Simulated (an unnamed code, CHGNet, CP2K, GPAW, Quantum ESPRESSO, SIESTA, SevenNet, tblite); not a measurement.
# Void in Rb2H4Pd (98 atoms) in other programs, against a plane-wave reference

Wanted: errors of other methods on void in Rb2H4Pd (98 atoms). A plane-wave run serves as the reference.

Main program and level: unnamed code; Kohn-Sham DFT, PBE, PAW, plane waves.

In doubt: a PseudoDojo file used here is known to give poor structures and forces (SIESTA), which bears on pressures, cells, forces and phonons.

## 1. The structure

The cell holds 98 atoms: 28 Rb, 56 H and 14 Pd. Its edges and angles: a = 11.654 Å, b = 11.654 Å, c = 16.990 Å, α = 90.0°, β = 90.0°, γ = 90.0°. It derives from Rb2H4Pd (P4_2/mnm (measured, COD)), repeated 2×2×2. P4_2/mnm (COD entry) Rb2H4Pd (cell 5.827, 5.827, 8.495, 90, 90, 90), 2 x 2 x 2 conventional cells, the 4 Rb, 8 H, 2 Pd nearest the centre removed; not relaxed, displaced by a Gaussian of 0.02 Å. Then every atom was moved at random, 0.02 Å r.m.s. a Cartesian component (hydrogen 0.6 of that). Nearest the centre at fractional (0.520, 0.540, 0.507): Rb44 at 3.77 Å, Rb31 at 3.90 Å, Rb68 at 3.92 Å, Rb55 at 4.05 Å, H73 at 4.66 Å, H48 at 4.73 Å, H37 at 4.81 Å, H74 at 4.91 Å.

## 2. Plane-wave reference

The PAW files are the set soft_2.

Input file input.yaml:

```yaml
crystal:
  lattice:
    - [11.654, 0.0, 0.0]
    - [0.0, 11.654, 0.0]
    - [0.0, 0.0, 16.99]
  atoms:
    - { symbol: Rb, position: [0.00074, 0.24807, 0.12778] }
    - { symbol: Rb, position: [0.0018, 0.25173, 0.37561] }
    - { symbol: Rb, position: [0.25216, 0.99717, 0.12575] }
    - { symbol: Rb, position: [0.24938, 0.00019, 0.37471] }
    [... 88 atom lines left out ...]
    - { symbol: H, position: [0.89967, 0.89941, 0.49831] }
    - { symbol: H, position: [0.64951, 0.85292, 0.75198] }
    - { symbol: H, position: [0.85101, 0.6443, 0.75076] }
    - { symbol: H, position: [0.75256, 0.74888, 0.85133] }
    - { symbol: H, position: [0.50083, 0.50066, 0.90141] }
    - { symbol: Pd, position: [0.7507, 0.74844, 0.74931] }
kpoints:
  mp_grid: { grid: [1, 1, 1] }
hamiltonian:
  xc: pbe
scf:
  occupations: { method: fermi_dirac, width: 0.05 }
output:
  forces: true
  eigenvalues: true
  populations: true
  stress: true
```

Run with:

```
> dft run input.yaml --threads 4 --pin off --max-ram 8192MiB --backend cpu --events-out ev --progress --plain --runs-dir out
```

Numbers of over 12 decimals in the logs are rounded to 6 here.

What it wrote:

```text
[...]
Pseudopotentials: kind: paw
Pseudopotential: Rb, paw, valence charge 9, recommended cutoff 420 eV (normal), Rb.paw
Pseudopotential: H, paw, valence charge 1, recommended cutoff 420 eV (normal), H.paw
Pseudopotential: Pd, paw, valence charge 18, recommended cutoff 420 eV (normal), Pd.paw
[... 5 lines on functional and potentials left out ...]
Crystal: 98 atoms, lattice volume = 2307.509 Å³
Basis set: ecut = 420 eV, 45241 PW (Γ), exchange–correlation on 160×160×240 points (8 copies of the dense FFT grid, shifted against one another)
Bands: 378, of which v1, the nominal top of the filled ones, is band 280 counted from 1 (279 counted from 0)
Symmetry: 1 space group operations
Space group: P1 (ITA 1), of the structure as read, at distance tolerance 1.3e-4 Å
k-points: 1
[... 7 lines on functional and potentials left out ...]
Initial density: superposition of atomic densities (neutral atoms: chi_scale 0, normalization atom), corrected by the library's trained network
Initial wavefunctions: pseudopotential atomic-orbital guess
[...]
SCF iter   1: F=—  HF=-190010.725967 eV  |F-HF|=—  |Δ(HF+E_count)|=         —  Δρ=4.71e-3  dr2=2.17e0  ethr=1.77e-3  ⟨swp⟩=6.0  Hψ=1509  notcnv=0  defer=68
preconditioner: auto → LDOS  [insulator: Δε(μ)=0.191 eV  Ē_g=10.534 eV  σ=0.050 eV  W_gap=0.74  n_scr=374 (ndim 8)  ℏωp=15.3 eV  f_vac=0.226  D(μ)=9.01/eV (n_scr^D=20)  ε∞_Penn≈3.1  β→1.0]
[...]
SCF iter  17: F=—  HF=-190010.522456 eV  |F-HF|=—  |Δ(HF+E_count)|=   2.59e-7  Δρ=3.53e-6  dr2=9.03e-7  ethr=1.79e-11  ⟨swp⟩=18.0  Hψ=2601  notcnv=0  recentre
SCF iter  18: F=-190010.522456 eV  HF=-190010.522456 eV  |F-HF|=9.60e-9  |Δ(HF+E_count)|=   2.37e-8  Δρ=8.66e-7  dr2=4.04e-8  ethr=1.79e-11  ⟨swp⟩=3.0  Hψ=1296  notcnv=0
SCF 1 converged in 18 iterations: F = -190010.522456 eV  dr2 = 4.04e-8
[...]
SCF converged after 18 iterations
Free energy (F): -190010.522456 eV
Harris-Foulkes:  -190010.522456 eV  (|F-HF|=9.60e-9)
Internal energy: -190010.400203 eV  (E = F + TS)
E sigma→0 (E₀):  -190010.461330 eV
Entropy (-TS):   -0.122253 eV (-1.247 meV/atom)
Fermi energy:    3.071923 eV
--- Per-component energies (eV) ---
[...]
Σ components = -190010.522456   (vs F -190010.522456, Δ=0.00e0)
--- Forces (eV/Å), atoms counted from 1 ---
  atom   1  Rb    -0.01905649     0.04496095    -0.02871612
  atom   2  Rb    -0.30289182     0.21461328     0.00360254
  atom   3  Rb    -0.05519206    -0.00622472    -0.00050377
  atom   4  Rb     0.28015156    -0.20422827    -0.09227033
[...]
atom  98  Pd    -0.11153057    -0.00840999     1.75247487
  max |Σ_I F_I| component: 3.75e-5 eV/Å
--- Stress (GPa, compression-positive) ---
        0.337988      -0.089497       0.047613
       -0.089497       0.464926      -0.032983
        0.047613      -0.032983      -0.566394
  P = ⅓ Tr σ = 0.0788 GPa (0.788 kbar)
--- Band table (eV) ---
  k-point 0: bands = ["-81.3074", "-81.1866", "-81.1763", "-81.1368", [... 362 levels ...], "8.9315", "8.9875", "8.9913", "8.9964", "9.0208", "9.0835", "9.0861", "9.1152", "9.1210", "9.1682", "9.1800", "9.1947"]
--- Löwdin populations: 98 sites ---
  site symbol       q [e]
     0     Rb      8.3217
     1     Rb      8.3428
     2     Rb      8.3246
[...]
97     Pd     17.3251
  spilling = 0.005936 (of n_electrons = 560.000000)
```

Run time: 39 s. Hardware: 4 threads of Arm Neoverse V2, shared host; peak memory 2.6 GiB.

The column dr2 measures how far the density is from self-consistency, as an energy; F and HF (Harris–Foulkes) agree once it is small.

Numbers from this run:

| Property | Result |
| --- | --- |
| free energy | -190010.5225 eV |
| free energy per atom | -1938.8829 eV/atom |
| SCF cycles | 18 |
| pressure | 0.07884 GPa |
| r.m.s. force component | 0.3625 eV/Å |
| longest force | 2.057 eV/Å |
| Fermi energy | 3.072 eV |
| levels partly filled by over 2 per cent | 3 |
| spilling of the projection | 0.005936 |

Neighbours are counted within 3.43 Å (H-Rb), 2.17 Å (H-Pd).

Length of the force by element and coordination:

| element | coordination | atoms | mean length of the force (eV/Å) | spread | least | most |
| --- | --- | --- | --- | --- | --- | --- |
| H | all | 56 | 0.396 | 0.344 | 0.0326 | 1.78 |
| H | 3 | 3 | 0.404 | 0.112 | 0.292 | 0.557 |
| H | 4 | 14 | 0.393 | 0.135 | 0.159 | 0.676 |
| H | 5 | 39 | 0.396 | 0.403 | 0.0326 | 1.78 |
| Pd | all | 14 | 1.10 | 0.534 | 0.261 | 2.06 |
| Pd | 3 | 3 | 1.85 | 0.148 | 1.73 | 2.06 |
| Pd | 4 | 11 | 0.896 | 0.403 | 0.261 | 1.63 |
| Rb | all | 28 | 0.256 | 0.125 | 0.0555 | 0.526 |
| Rb | 5 | 1 | 0.289 | 0 | 0.289 | 0.289 |
| Rb | 6 | 5 | 0.401 | 0.0959 | 0.281 | 0.526 |
| Rb | 7 | 4 | 0.333 | 0.0663 | 0.237 | 0.419 |
| Rb | 8 | 18 | 0.197 | 0.101 | 0.0555 | 0.371 |

Löwdin charges by element and coordination (they lack the spilled electrons, 0.034 e an atom on average):

| element | coordination | atoms | mean charge (e) | spread | least | most |
| --- | --- | --- | --- | --- | --- | --- |
| H | all | 56 | -0.444 | 0.0383 | -0.501 | -0.288 |
| H | 3 | 3 | -0.412 | 0.0051 | -0.418 | -0.406 |
| H | 4 | 14 | -0.446 | 0.0277 | -0.469 | -0.355 |
| H | 5 | 39 | -0.446 | 0.0418 | -0.501 | -0.288 |
| Pd | all | 14 | 0.667 | 0.0136 | 0.621 | 0.680 |
| Pd | 3 | 3 | 0.659 | 0.0268 | 0.621 | 0.680 |
| Pd | 4 | 11 | 0.669 | 0.004 | 0.666 | 0.680 |
| Rb | all | 28 | 0.673 | 0.0185 | 0.621 | 0.706 |
| Rb | 5 | 1 | 0.658 | 0 | 0.658 | 0.658 |
| Rb | 6 | 5 | 0.671 | 0.0393 | 0.621 | 0.706 |
| Rb | 7 | 4 | 0.671 | 0.0071 | 0.666 | 0.683 |
| Rb | 8 | 18 | 0.675 | 0.0086 | 0.653 | 0.686 |

The levels nearest the highest filled one (over half full), pooled over k-points and spins:

| level less the highest filled one (eV) | occupation |
| --- | --- |
| -1.16 | 2 |
| -1.02 | 2 |
| -0.950 | 2 |
| -0.874 | 2 |
| -0.469 | 2 |
| 0 | 1.55 |
| 0.146 | 0.316 |
| 0.196 | 0.129 |
| 0.373 | 0.004 |
| 1.42 | 0 |
| 1.84 | 0 |
| 2.03 | 0 |

## 3. Structure statistics

Density 2.83 g/cm³, 23.55 Å³ an atom.

g(r), total and by pair (bins of 0.2 Å):

| r (Å) | total | H-H | H-Rb | H-Pd | Rb-Rb | Rb-Pd | Pd-Pd |
| --- | --- | --- | --- | --- | --- | --- | --- |
| 1.50 | 0.15 | 0.00 | 0.00 | 0.94 | 0.00 | 0.00 | 0.00 |
| 1.70 | 3.45 | 0.00 | 0.00 | 21.15 | 0.00 | 0.00 | 0.00 |
| 1.90 | 0.00 | 0.00 | 0.00 | 0.00 | 0.00 | 0.00 | 0.00 |
| 2.10 | 0.00 | 0.00 | 0.00 | 0.00 | 0.00 | 0.00 | 0.00 |
| 2.30 | 1.49 | 4.56 | 0.00 | 0.00 | 0.00 | 0.00 | 0.00 |
| 2.50 | 0.29 | 0.90 | 0.00 | 0.00 | 0.00 | 0.00 | 0.00 |
| 2.70 | 0.00 | 0.00 | 0.00 | 0.00 | 0.00 | 0.00 | 0.00 |
| 2.90 | 3.53 | 0.00 | 10.84 | 0.00 | 0.00 | 0.00 | 0.00 |
| 3.10 | 0.95 | 0.00 | 2.93 | 0.00 | 0.00 | 0.00 | 0.00 |
| 3.30 | 0.43 | 1.31 | 0.00 | 0.00 | 0.00 | 0.00 | 0.00 |
| 3.50 | 1.41 | 2.24 | 0.00 | 0.00 | 0.00 | 8.30 | 0.00 |
| 3.70 | 0.88 | 0.18 | 0.00 | 0.00 | 0.00 | 10.07 | 0.00 |
| 3.90 | 0.00 | 0.00 | 0.00 | 0.00 | 0.00 | 0.00 | 0.00 |
| 4.10 | 0.92 | 1.05 | 0.00 | 0.00 | 7.04 | 0.00 | 0.00 |
| 4.30 | 0.72 | 1.41 | 0.00 | 0.00 | 3.25 | 0.00 | 0.00 |
| 4.50 | 0.00 | 0.00 | 0.00 | 0.00 | 0.00 | 0.00 | 0.00 |
| 4.70 | 1.60 | 0.00 | 3.99 | 1.80 | 0.00 | 0.00 | 0.00 |
| 4.90 | 1.82 | 0.34 | 1.16 | 8.17 | 0.00 | 0.00 | 0.00 |
| 5.10 | 2.04 | 6.26 | 0.00 | 0.00 | 0.00 | 0.00 | 0.00 |
| 5.30 | 0.59 | 0.70 | 1.10 | 0.00 | 0.00 | 0.00 | 0.00 |
| 5.50 | 0.89 | 0.00 | 2.72 | 0.00 | 0.00 | 0.00 | 0.00 |
| 5.70 | 0.23 | 0.32 | 0.06 | 0.00 | 0.78 | 0.00 | 2.25 |
| 5.90 | 2.06 | 2.93 | 0.00 | 0.07 | 9.09 | 0.00 | 17.50 |
| 6.10 | 0.95 | 0.00 | 0.00 | 5.76 | 0.00 | 0.00 | 0.26 |
| 6.30 | 0.35 | 0.92 | 0.00 | 0.33 | 0.00 | 0.00 | 0.00 |
| 6.50 | 1.48 | 0.49 | 3.79 | 0.52 | 0.00 | 0.00 | 0.00 |
| 6.70 | 0.91 | 0.98 | 1.46 | 0.36 | 0.00 | 0.71 | 0.00 |
| 6.90 | 1.11 | 0.42 | 0.00 | 0.37 | 0.00 | 11.25 | 0.00 |

Bonds by pair of elements; cutoffs follow the first minimum of g(r), held within bounds set by covalent radii, and pairs that aren't listed don't count as bonded:

| pair A-B | cutoff (Å) | bonds | mean length (Å) | spread (Å) | shortest (Å) | B about A | A about B |
| --- | --- | --- | --- | --- | --- | --- | --- |
| H-Rb | 3.43 | 207 | 2.97 | 0.04 | 2.85 | 3.70 | 7.39 |
| H-Pd | 2.17 | 53 | 1.68 | 0.042 | 1.59 | 0.946 | 3.79 |

How many atoms have how many bonded neighbours:

| element | mean | 3 | 4 | 5 | 6 | 7 | 8 |
| --- | --- | --- | --- | --- | --- | --- | --- |
| H | 4.64 | 3 | 14 | 39 | 0 | 0 | 0 |
| Pd | 3.79 | 3 | 11 | 0 | 0 | 0 | 0 |
| Rb | 7.39 | 0 | 0 | 1 | 5 | 4 | 18 |

## 4. The ladder

The programs:
- CHGNet: machine-learned potential, published weights.
- CP2K 2026.2: Gaussian basis with GTH pseudopotentials and a plane-wave density; labels give functional, basis (MOLOPT sets; SR short-range, UZH the newer set with its own potentials), grid cutoff/relative cutoff and solver (OT: orbital transformation; TRS4, TC2, SIGN: linear-scaling purification with its sparsity filter), or its built-in tight binding.
- GPAW 26.7.0: PAW with atomic orbitals (LCAO), plane waves or a real-space grid of spacing h.
- Quantum ESPRESSO 7.5: plane waves; labels (QE) give functional, pseudopotential set and cutoffs of waves/density.
- SIESTA 5.4.2: numerical atomic orbitals, whose automatically made sets are far from complete, with PseudoDojo norm-conserving potentials that we converted to its format (checked against plane waves on the same files for H, C, O, Si, Ge and Ca alone); labels give functional, basis size, energy shift and mesh cutoff.
- SevenNet: machine-learned potential, published weights.
- tblite 0.8.0: extended tight binding, driven from Python.

All use the same cell and atoms; the electronic-structure runs use the same k-mesh, and an electronic temperature of 580 K (0.05 eV) where levels are smeared.

Differences are against the plane-wave reference, forces as r.m.s. over components; share is that over the reference's r.m.s. force, slope the least-squares factor from reference forces to these. Total energies of different programs have different zeros and aren't compared.

| run | Δ force, r.m.s. (meV/Å) | share (%) | slope | Δ pressure (GPa) | cores | CPU time | memory (GiB) |
| --- | --- | --- | --- | --- | --- | --- | --- |
| reference | - | - | - | - | 4 | 2.5 min | 2.6 |
| CHGNet 0.3.0 potential | 185 | 51.0 | 0.749 | -0.260 | 1 | - | - |
| CP2K PBE, DZVP-MOLOPT-SR, 300/50 Ry, diagonalisation (coarse) | 49.7 | 13.7 | 1.079 | -0.268 | 2 | - | - |
| CP2K PBE, DZVP-MOLOPT-SR, 600/50 Ry, diagonalisation | 49.8 | 13.7 | 1.080 | -0.269 | 2 | - | - |
| GPAW PBE, LCAO dzp, h 0.2 Å | 45.9 | 12.7 | 0.977 | - | 1 | - | - |
| QE PBE, sssp-1.3.0-efficiency, 30/240 Ry (coarse) | 13.6 | 3.75 | 0.969 | -16.0 | 4 | - | - |
| QE PBE, sssp-1.3.0-efficiency, 45/360 Ry | 5.72 | 1.58 | 0.995 | -0.0781 | 4 | - | - |
| SIESTA PBE, DZP, shift 0.005 Ry, mesh 300 Ry | 50.3 | 13.9 | 0.996 | 0.622 | 2 | - | - |
| SIESTA PBE, DZP, shift 0.01 Ry, mesh 300 Ry | 34.7 | 9.56 | 1.054 | 0.226 | 2 | - | - |
| SIESTA PBE, TZP, shift 0.01 Ry, mesh 300 Ry | 32.4 | 8.95 | 1.056 | 0.0975 | 2 | - | - |
| SIESTA PBEsol, DZP, shift 0.01 Ry, mesh 300 Ry | 56.1 | 15.5 | 1.108 | -0.833 | 2 | - | - |
| SevenNet 0 potential | 141 | 38.9 | 0.897 | -0.0259 | 1 | - | - |
| SevenNet l3i5 potential | 165 | 45.5 | 0.999 | -0.102 | 1 | - | - |
| tblite GFN1-xTB | 220 | 60.6 | 0.759 | -5.35 | 1 | - | - |

Rows marked coarse were listed beforehand as settings not expected to be converged; some can still land near the reference.

CPU time is summed over cores on a shared host, where runs went side by side, so it is rough.

Runs without a result: GPAW RPBE, LCAO dzp, h 0.2 Å (cut off at its time limit); GPAW PBE, LCAO szp(dzp), h 0.2 Å (cut off at its time limit).

Mean charges by element (e), by run and scheme:

| run | scheme | Rb | H | Pd |
| --- | --- | --- | --- | --- |
| reference | Löwdin | +0.67 | -0.44 | +0.67 |
| CP2K PBE, DZVP-MOLOPT-SR, 600/50 Ry, diagonalisation | Mulliken | +0.24 | +0.08 | -0.83 |
| CP2K PBE, DZVP-MOLOPT-SR, 600/50 Ry, diagonalisation | Hirshfeld | +0.26 | -0.17 | +0.14 |
| SIESTA PBE, DZP, shift 0.005 Ry, mesh 300 Ry | Hirshfeld | +0.38 | -0.16 | -0.14 |
| SIESTA PBE, DZP, shift 0.01 Ry, mesh 300 Ry | Hirshfeld | +0.36 | -0.16 | -0.06 |
| SIESTA PBE, TZP, shift 0.01 Ry, mesh 300 Ry | Hirshfeld | +0.36 | -0.16 | -0.06 |
| SIESTA PBEsol, DZP, shift 0.01 Ry, mesh 300 Ry | Hirshfeld | +0.35 | -0.16 | -0.07 |
| tblite GFN1-xTB | Mulliken | +0.57 | -0.25 | -0.16 |

The reference's Löwdin charges lack the electrons that the projection spills, 0.034 e an atom on average.

Within one program, basis, potentials and functional, energies share a zero. Each run against its twin at the usual cutoff or grid and solver:

| run | twin | Δ energy (meV/atom) | Δ force, r.m.s. (meV/Å) |
| --- | --- | --- | --- |
| CP2K PBE, DZVP-MOLOPT-SR, 300/50 Ry, diagonalisation | DZVP-MOLOPT-SR, 600/50 Ry, diagonalisation | -0.0255 | 2.60 |
| QE PBE, sssp-1.3.0-efficiency, 30/240 Ry | sssp-1.3.0-efficiency, 45/360 Ry | 414 | 14.3 |

## 5. Summary of results

* reference r.m.s. force component: 0.362 eV/Å
* nearest in forces: QE PBE, sssp-1.3.0-efficiency, 45/360 Ry, 1.6 %
* farthest in forces: tblite GFN1-xTB, 61 %

**Reading.** PBE on plane waves or a grid with other potentials, cutoffs or grids, coarse settings apart, differs from the reference by 1.6 % (QE PBE, sssp-1.3.0-efficiency, 45/360 Ry) of the r.m.s. force; this holds the reference's own error, so differences of a few per cent don't tell which side is nearer the exact PBE result (QE's 45 Ry are 612 eV, against the reference's 420 eV). The PBE runs in local orbitals, coarse settings apart, differ by 9.0 % (SIESTA PBE, TZP, shift 0.01 Ry, mesh 300 Ry) to 14 % (SIESTA PBE, DZP, shift 0.005 Ry, mesh 300 Ry); basis, grid and potentials can all enter. Tight binding differs by 61 % (tblite GFN1-xTB); it is another model, with fitted parameters of its own, and the xTB methods hold dispersion. Machine-learned potentials differ by 39 % (SevenNet 0 potential) to 51 % (CHGNet 0.3.0 potential); they were trained on other programs' data. The reference samples few k-points for this cell, and its sampling error, which other DFT runs on the same mesh share, can be part of so large a difference. Among those trained on PBE data the slope goes as low as 0.75, with a correlation of 0.86, so directions differ as well as sizes. Rows with another functional or a dispersion term differ by 15 % (SIESTA PBEsol, DZP, shift 0.01 Ry, mesh 300 Ry), which mixes the change of model with differences of basis and potentials. SIESTA PBE, TZP, shift 0.01 Ry, mesh 300 Ry needed 97 SCF steps. Runs with settings chosen to be coarse differ by 3.7 % (QE PBE, sssp-1.3.0-efficiency, 30/240 Ry) to 14 % (CP2K PBE, DZVP-MOLOPT-SR, 300/50 Ry, diagonalisation), their programs' other errors included. tblite GFN1-xTB, at 61 %: too far off to be of use; its pressure misses by -5.3 GPa. In pressure, QE PBE, sssp-1.3.0-efficiency, 30/240 Ry misses by -16.0 GPa, at the same functional; a cutoff this low leaves a large Pulay stress. Charges hang on model, scheme and program or settings: among these rows the mean for Pd runs from -0.83 to +0.67 e, even in sign. In the reference: 3 levels are partly filled by over 2 % (at Γ alone), and the list of levels jumps by 1.0 eV between +0.37 and +1.42 eV: the Fermi level sits among few, sparse states, as at a band edge, among defect levels or in a metal whose levels bunch into shells on a coarse mesh. In the reference: mean Löwdin charges: H -0.44, Pd +0.67, Rb +0.67 e (they miss 0.59 % of the electrons, so they add up to more than the cell's charge). Periodic xTB results under one method name differ between programs and library versions. The potentials hold different valence shells: 560 electrons in the reference, 532 in GPAW; this bears on differences. A potential file of the SIESTA runs is in doubt, which bears on their forces and pressure. Machine-learned potentials mimic data converged in k, so the reference's own k-point error enters their differences. The runs have no spin polarisation, so any moments at edges, vacancies or dangling bonds can't form. The electronic-structure runs sample only Γ, in a cell whose shortest periodic width is 12 Å, which is coarse for a cell with partly filled levels.

[Also dropped from logs without a mark: logging warnings of Python, and SIESTA's first energy breakdown and zero terms.]

[Logs are printed without paths, hosts, clocks, repeated set-up lines and the standing remarks that a program may print on its own settings, such as how far it seeks lower states.]

[Hosts, paths, dates, database ids (printed as entryN), source tags and the programs' standing remarks are cut or masked in the printed files.]
